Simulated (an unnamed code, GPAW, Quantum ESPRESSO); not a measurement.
# Bands by layer and vacuum level of the (001) face of ZrGeTe (12-atom slab), part 4 of 10

Aim: the bands that angle-resolved photoemission would see on the (001) face of ZrGeTe (12-atom slab), and the vacuum level.

From the literature, measured:
- Band energy, surface-state Dirac point at X-bar, binding energy below the Fermi level, approximate: 400 meV (ARPES; single crystal cleaved in situ, measured at 15-20 K; surface-state feature, needs a slab calculation; position relative to the Fermi level depends on sample doping). “Observation of Gapless Dirac Surface States in ZrGeTe”, 2017, arxiv:1711.08011.
- Spin–orbit splitting, Rashba momentum splitting of the floating surface state at X-bar along M-X-M: 0.015 A-1 (ARPES, second derivative of intensity; (001) surface of a vapor-transport-grown single crystal; 80 K; only a trace of splitting, seen in second-derivative ARPES intensity; compared in the paper with a calculated momentum offset of 0.0146 A-1). “Dirac Nodal Line and Rashba Splitting Surface States in Nonsymmorphic ZrGeTe”, 2019, arxiv:1912.07002.

unnamed code, Quantum ESPRESSO 7.5 and GPAW 26.7.0; DFT, LDA, plane-wave PAW, default files, scalar-relativistic (the session's first sound run).

So far, work function, upper face (eV): step 3 (relaxing the atoms, LDA) 4.96; step 4 (bands by layer, LDA) 4.84; step 5 (with spin–orbit coupling, LDA spin-orbit) 4.83.

**6. Core holes**

This step: DFT, LDA, plane-wave PAW, default files, scalar-relativistic (unnamed code).

System of this step: ZrGeTe. The cell holds 48 atoms: 16 Te, 16 Zr and 16 Ge. Cell: a = 7.732 Å, b = 7.732 Å, c = 30.997 Å, α = 90.0°, β = 90.0°, γ = 90.0°. It derives from ZrGeTe. How the cell was made: stoichiometric; both faces alike. Regions: L1, 4 atoms (4 Te); L2, 4 atoms (4 Zr); L3, 8 atoms (8 Ge); mid, 8 atoms (8 Te); rest, 24 atoms (12 Zr, 8 Ge and 4 Te). Vacuum lies along c.

Core levels are what XPS measures. Each chosen atom gets a core hole in a self-consistent pass of its own, in a cell repeated 2×2×1 to part the hole from its images.

Contents of input.yaml:

```yaml
crystal:
  lattice:
    - [7.732, 0.0, 0.0]
    - [0.0, 7.732, 0.0]
    - [0.0, 0.0, 30.996656]
  atoms:
    - { symbol: Te_h, position: [0.25, 0.5, 0.7434677099] }
    - { symbol: Te, position: [0.25, 1.0, 0.7434677099] }
    - { symbol: Te, position: [0.75, 0.5, 0.7434677099] }
    - { symbol: Te, position: [0.75, 1.0, 0.7434677099] }
    - { symbol: Zr_h, position: [0.5, 0.25, 0.7048119609] }
    - { symbol: Zr, position: [0.5, 0.75, 0.7048119609] }
    - { symbol: Zr, position: [1.0, 0.25, 0.7048119609] }
    - { symbol: Zr, position: [1.0, 0.75, 0.7048119609] }
    - { symbol: Ge, position: [0.25, 0.25, 0.6375433577] }
    - { symbol: Ge, position: [0.25, 0.75, 0.6375433577] }
    - { symbol: Ge, position: [0.75, 0.25, 0.6375433577] }
    - { symbol: Ge, position: [0.75, 0.75, 0.6375433577] }
    - { symbol: Ge_h, position: [0.5, 0.5, 0.6375433577] }
    - { symbol: Ge, position: [0.5, 1.0, 0.6375433577] }
    - { symbol: Ge, position: [1.0, 0.5, 0.6375433577] }
    - { symbol: Ge, position: [1.0, 1.0, 0.6375433577] }
    - { symbol: Zr, position: [0.25, 0.5, 0.569631673] }
    - { symbol: Zr, position: [0.25, 1.0, 0.569631673] }
    - { symbol: Zr, position: [0.75, 0.5, 0.569631673] }
    - { symbol: Zr, position: [0.75, 1.0, 0.569631673] }
    - { symbol: Te_h, position: [0.5, 0.25, 0.535509379] }
    - { symbol: Te, position: [0.5, 0.75, 0.535509379] }
    - { symbol: Te, position: [1.0, 0.25, 0.535509379] }
    - { symbol: Te, position: [1.0, 0.75, 0.535509379] }
    - { symbol: Te, position: [0.25, 0.5, 0.464490621] }
    - { symbol: Te, position: [0.25, 1.0, 0.464490621] }
    - { symbol: Te, position: [0.75, 0.5, 0.464490621] }
    - { symbol: Te, position: [0.75, 1.0, 0.464490621] }
    - { symbol: Zr, position: [0.5, 0.25, 0.430368327] }
    - { symbol: Zr, position: [0.5, 0.75, 0.430368327] }
    - { symbol: Zr, position: [1.0, 0.25, 0.430368327] }
    - { symbol: Zr, position: [1.0, 0.75, 0.430368327] }
    - { symbol: Ge, position: [0.25, 0.25, 0.3624566423] }
    - { symbol: Ge, position: [0.25, 0.75, 0.3624566423] }
    - { symbol: Ge, position: [0.75, 0.25, 0.3624566423] }
    - { symbol: Ge, position: [0.75, 0.75, 0.3624566423] }
    - { symbol: Ge, position: [0.5, 0.5, 0.3624566423] }
    - { symbol: Ge, position: [0.5, 1.0, 0.3624566423] }
    - { symbol: Ge, position: [1.0, 0.5, 0.3624566423] }
    - { symbol: Ge, position: [1.0, 1.0, 0.3624566423] }
    - { symbol: Zr, position: [0.25, 0.5, 0.2951880391] }
    - { symbol: Zr, position: [0.25, 1.0, 0.2951880391] }
    - { symbol: Zr, position: [0.75, 0.5, 0.2951880391] }
    - { symbol: Zr, position: [0.75, 1.0, 0.2951880391] }
    - { symbol: Te, position: [0.5, 0.25, 0.2565322901] }
    - { symbol: Te, position: [0.5, 0.75, 0.2565322901] }
    - { symbol: Te, position: [1.0, 0.25, 0.2565322901] }
    - { symbol: Te, position: [1.0, 0.75, 0.2565322901] }
kpoints:
  mp_grid: { grid: [4, 4, 1] }
scf:
  occupations: { method: fermi_dirac, width: 0.02 }
  n_extra_bands: 11
hamiltonian:
  xc: lda
  pseudopotentials: { kind: paw }
output:
  forces: true
  write_potential: true
  volumetric_format: []
  core_levels:
    shells: { Ge_h: "3d", Zr_h: "3d", Te_h: "3d" }
    counted_from: fermi_level
    add_spin: false
```

Run with:

```
$ dft run input.yaml --threads 4 --pin off --max-ram 14336MiB --backend cpu --events-out ev --progress --plain --runs-dir out
```

Numbers of over 12 decimals in the logs are rounded to 6 here.

The log of the run:

```text
scf.n_extra_bands = 11 over 336 filled bands (N_el = 672.0): the run solves 347 bands
Engine: dft, aarch64-unknown-linux-gnu
Pseudopotentials: kind: paw
Pseudopotential: Te, paw, valence charge 16, recommended cutoff 420 eV (normal), Te.paw
Pseudopotential: Zr, paw, valence charge 12, recommended cutoff 420 eV (normal), Zr.paw
Pseudopotential: Ge, paw, valence charge 14, recommended cutoff 420 eV (normal), Ge.paw
Functional definition: SPW92
  exchange = slater_x
  correlation = pw_c
Crystal: 48 atoms, lattice volume = 1853.099 Å³
Basis set: ecut = 420 eV, 36107 PW (Γ)
Bands: 347, of which v1, the nominal top of the filled ones, is band 336 counted from 1 (335 counted from 0)
Symmetry: 1 space group operations
Space group: P1 (ITA 1), of the structure as read, at distance tolerance 1.2e-4 Å
k-points: 10 of 16 (time reversal used)
Non-local potential: Te, projectors of the file, l = 0: 2, l = 1: 2, l = 2: 2, l = 3: 2
Non-local potential: Zr, projectors of the file, l = 0: 3, l = 1: 2, l = 2: 2, l = 3: 2
Non-local potential: Ge, projectors of the file, l = 0: 2, l = 1: 2, l = 2: 3, l = 3: 1
PAW form: soft (Blöchl's): semilocal exchange-correlation on the pseudo side does not see the compensation charge
PAW frozen core: Te, regenerated for the run's functional, and the local potential with it (the file was generated under x = pbe(κ = 0.804, μ = 0.219515), c = pbe(β = 0.066725))
PAW frozen core: Zr, regenerated for the run's functional, and the local potential with it (the file was generated under x = pbe(κ = 0.804, μ = 0.219515), c = pbe(β = 0.066725))
PAW frozen core: Ge, regenerated for the run's functional, and the local potential with it (the file was generated under x = pbe(κ = 0.804, μ = 0.219515), c = pbe(β = 0.066725))
PAW one-centre angular grid: Te, 590 points (default); XC on 64 Gauss nodes
PAW one-centre angular grid: Zr, 590 points (default); XC on 64 Gauss nodes
PAW one-centre angular grid: Ge, 590 points (default); XC on 64 Gauss nodes
Initial density: superposition of atomic densities (neutral atoms: chi_scale 0, normalization atom), corrected by the library's trained network
Initial wavefunctions: pseudopotential atomic-orbital guess
Functional: x = slater, c = lda
SCF iter   1: F=—  HF=-241965.460536 eV  |F-HF|=—  |Δ(HF+E_count)|=         —  Δρ=5.02e-3  dr2=5.35e-1  ethr=1.77e-3  ⟨swp⟩=8.0  Hψ=16255  notcnv=0
preconditioner: auto → LDOS  [insulator: Δε(μ)=0.190 eV  Ē_g=5.492 eV  σ=0.020 eV  W_gap=0.75  n_scr=358 (ndim 8)  ℏωp=12.9 eV  f_vac=0.414  D(μ)=18.92/eV (n_scr^D=84)  ε∞_Penn≈6.5  β→1.0]
SCF iter   2: F=—  HF=-241965.448762 eV  |F-HF|=—  |Δ(HF+E_count)|=   1.18e-2  Δρ=2.07e-3  dr2=3.60e-1  ethr=7.96e-5  ⟨swp⟩=3.1  Hψ=8864  notcnv=0  defer=2
SCF iter   3: F=—  HF=-241965.394285 eV  |F-HF|=—  |Δ(HF+E_count)|=   5.45e-2  Δρ=8.86e-4  dr2=6.31e-2  ethr=5.36e-5  ⟨swp⟩=3.4  Hψ=6899  notcnv=0  defer=2
SCF iter   4: F=—  HF=-241965.383302 eV  |F-HF|=—  |Δ(HF+E_count)|=   1.10e-2  Δρ=1.94e-4  dr2=8.48e-4  ethr=9.40e-6  ⟨swp⟩=2.6  Hψ=7261  notcnv=0  defer=2
SCF iter   5: F=—  HF=-241965.383173 eV  |F-HF|=—  |Δ(HF+E_count)|=   1.29e-4  Δρ=6.67e-5  dr2=1.43e-4  ethr=1.26e-7  ⟨swp⟩=3.0  Hψ=7059  notcnv=0  defer=2
SCF iter   6: F=—  HF=-241965.383156 eV  |F-HF|=—  |Δ(HF+E_count)|=   1.74e-5  Δρ=1.89e-5  dr2=1.25e-5  ethr=2.12e-8  ⟨swp⟩=2.1  Hψ=6112  notcnv=0  defer=2
SCF iter   7: F=—  HF=-241965.384561 eV  |F-HF|=—  |Δ(HF+E_count)|=   1.41e-3  Δρ=4.76e-6  dr2=6.85e-7  ethr=1.86e-9  ⟨swp⟩=2.2  Hψ=5230  notcnv=0  defer=2
SCF iter   8: F=-241965.384561 eV  HF=-241965.384562 eV  |F-HF|=6.63e-8  |Δ(HF+E_count)|=   3.03e-7  Δρ=1.29e-6  dr2=9.88e-8  ethr=1.49e-11  ⟨swp⟩=15.0  Hψ=29079  notcnv=0
SCF 1 converged in 8 iterations: F = -241965.384561 eV  dr2 = 9.88e-8
[...]
WARN: The output density's exchange-correlation potential varies sharply where the density is thin. Do not read a vacuum level from v_tot or v_xc, or from such a field of the output density. On a cell that repeats whose density bears no net charge and no dipole along the vacuum's axis use v_es (v_loc + v_h of the components); under efield.dipole_correction with no amplitude use v_es + v_field, which holds any externa [...]
── core hole 1/4: 3d of Te_h 0 ──
── 3d of Te_h 0: 572.367 eV over the cell without the hole, in 12 iterations ──
── core hole 2/4: 3d of Zr_h 4 ──
── 3d of Zr_h 4: 178.875 eV over the cell without the hole, in 12 iterations ──
── core hole 3/4: 3d of Ge_h 12 ──
── 3d of Ge_h 12: 28.992 eV over the cell without the hole, in 11 iterations ──
── core hole 4/4: 3d of Te_h 20 ──
```

Wall time 35 min (4 threads of Arm Neoverse V1, shared host); peak memory 13 GiB.

The run was cut off at the time limit after its SCF loop had closed; no result of it is taken.

(Continued in part 5 of 10.)

[Logs are printed without paths, hosts, clocks, repeated set-up lines and the standing remarks that a program may print on its own settings, such as how far it seeks lower states.]

[Hosts, paths, dates, database ids (printed as entryN), source tags and the programs' standing remarks are cut or masked in the printed files.]

[Maps of the electrostatic potential energy from the unnamed code leave out the sawtooth potential of an applied field or a dipole correction, so their vacuum need not be flat; work functions include it.]
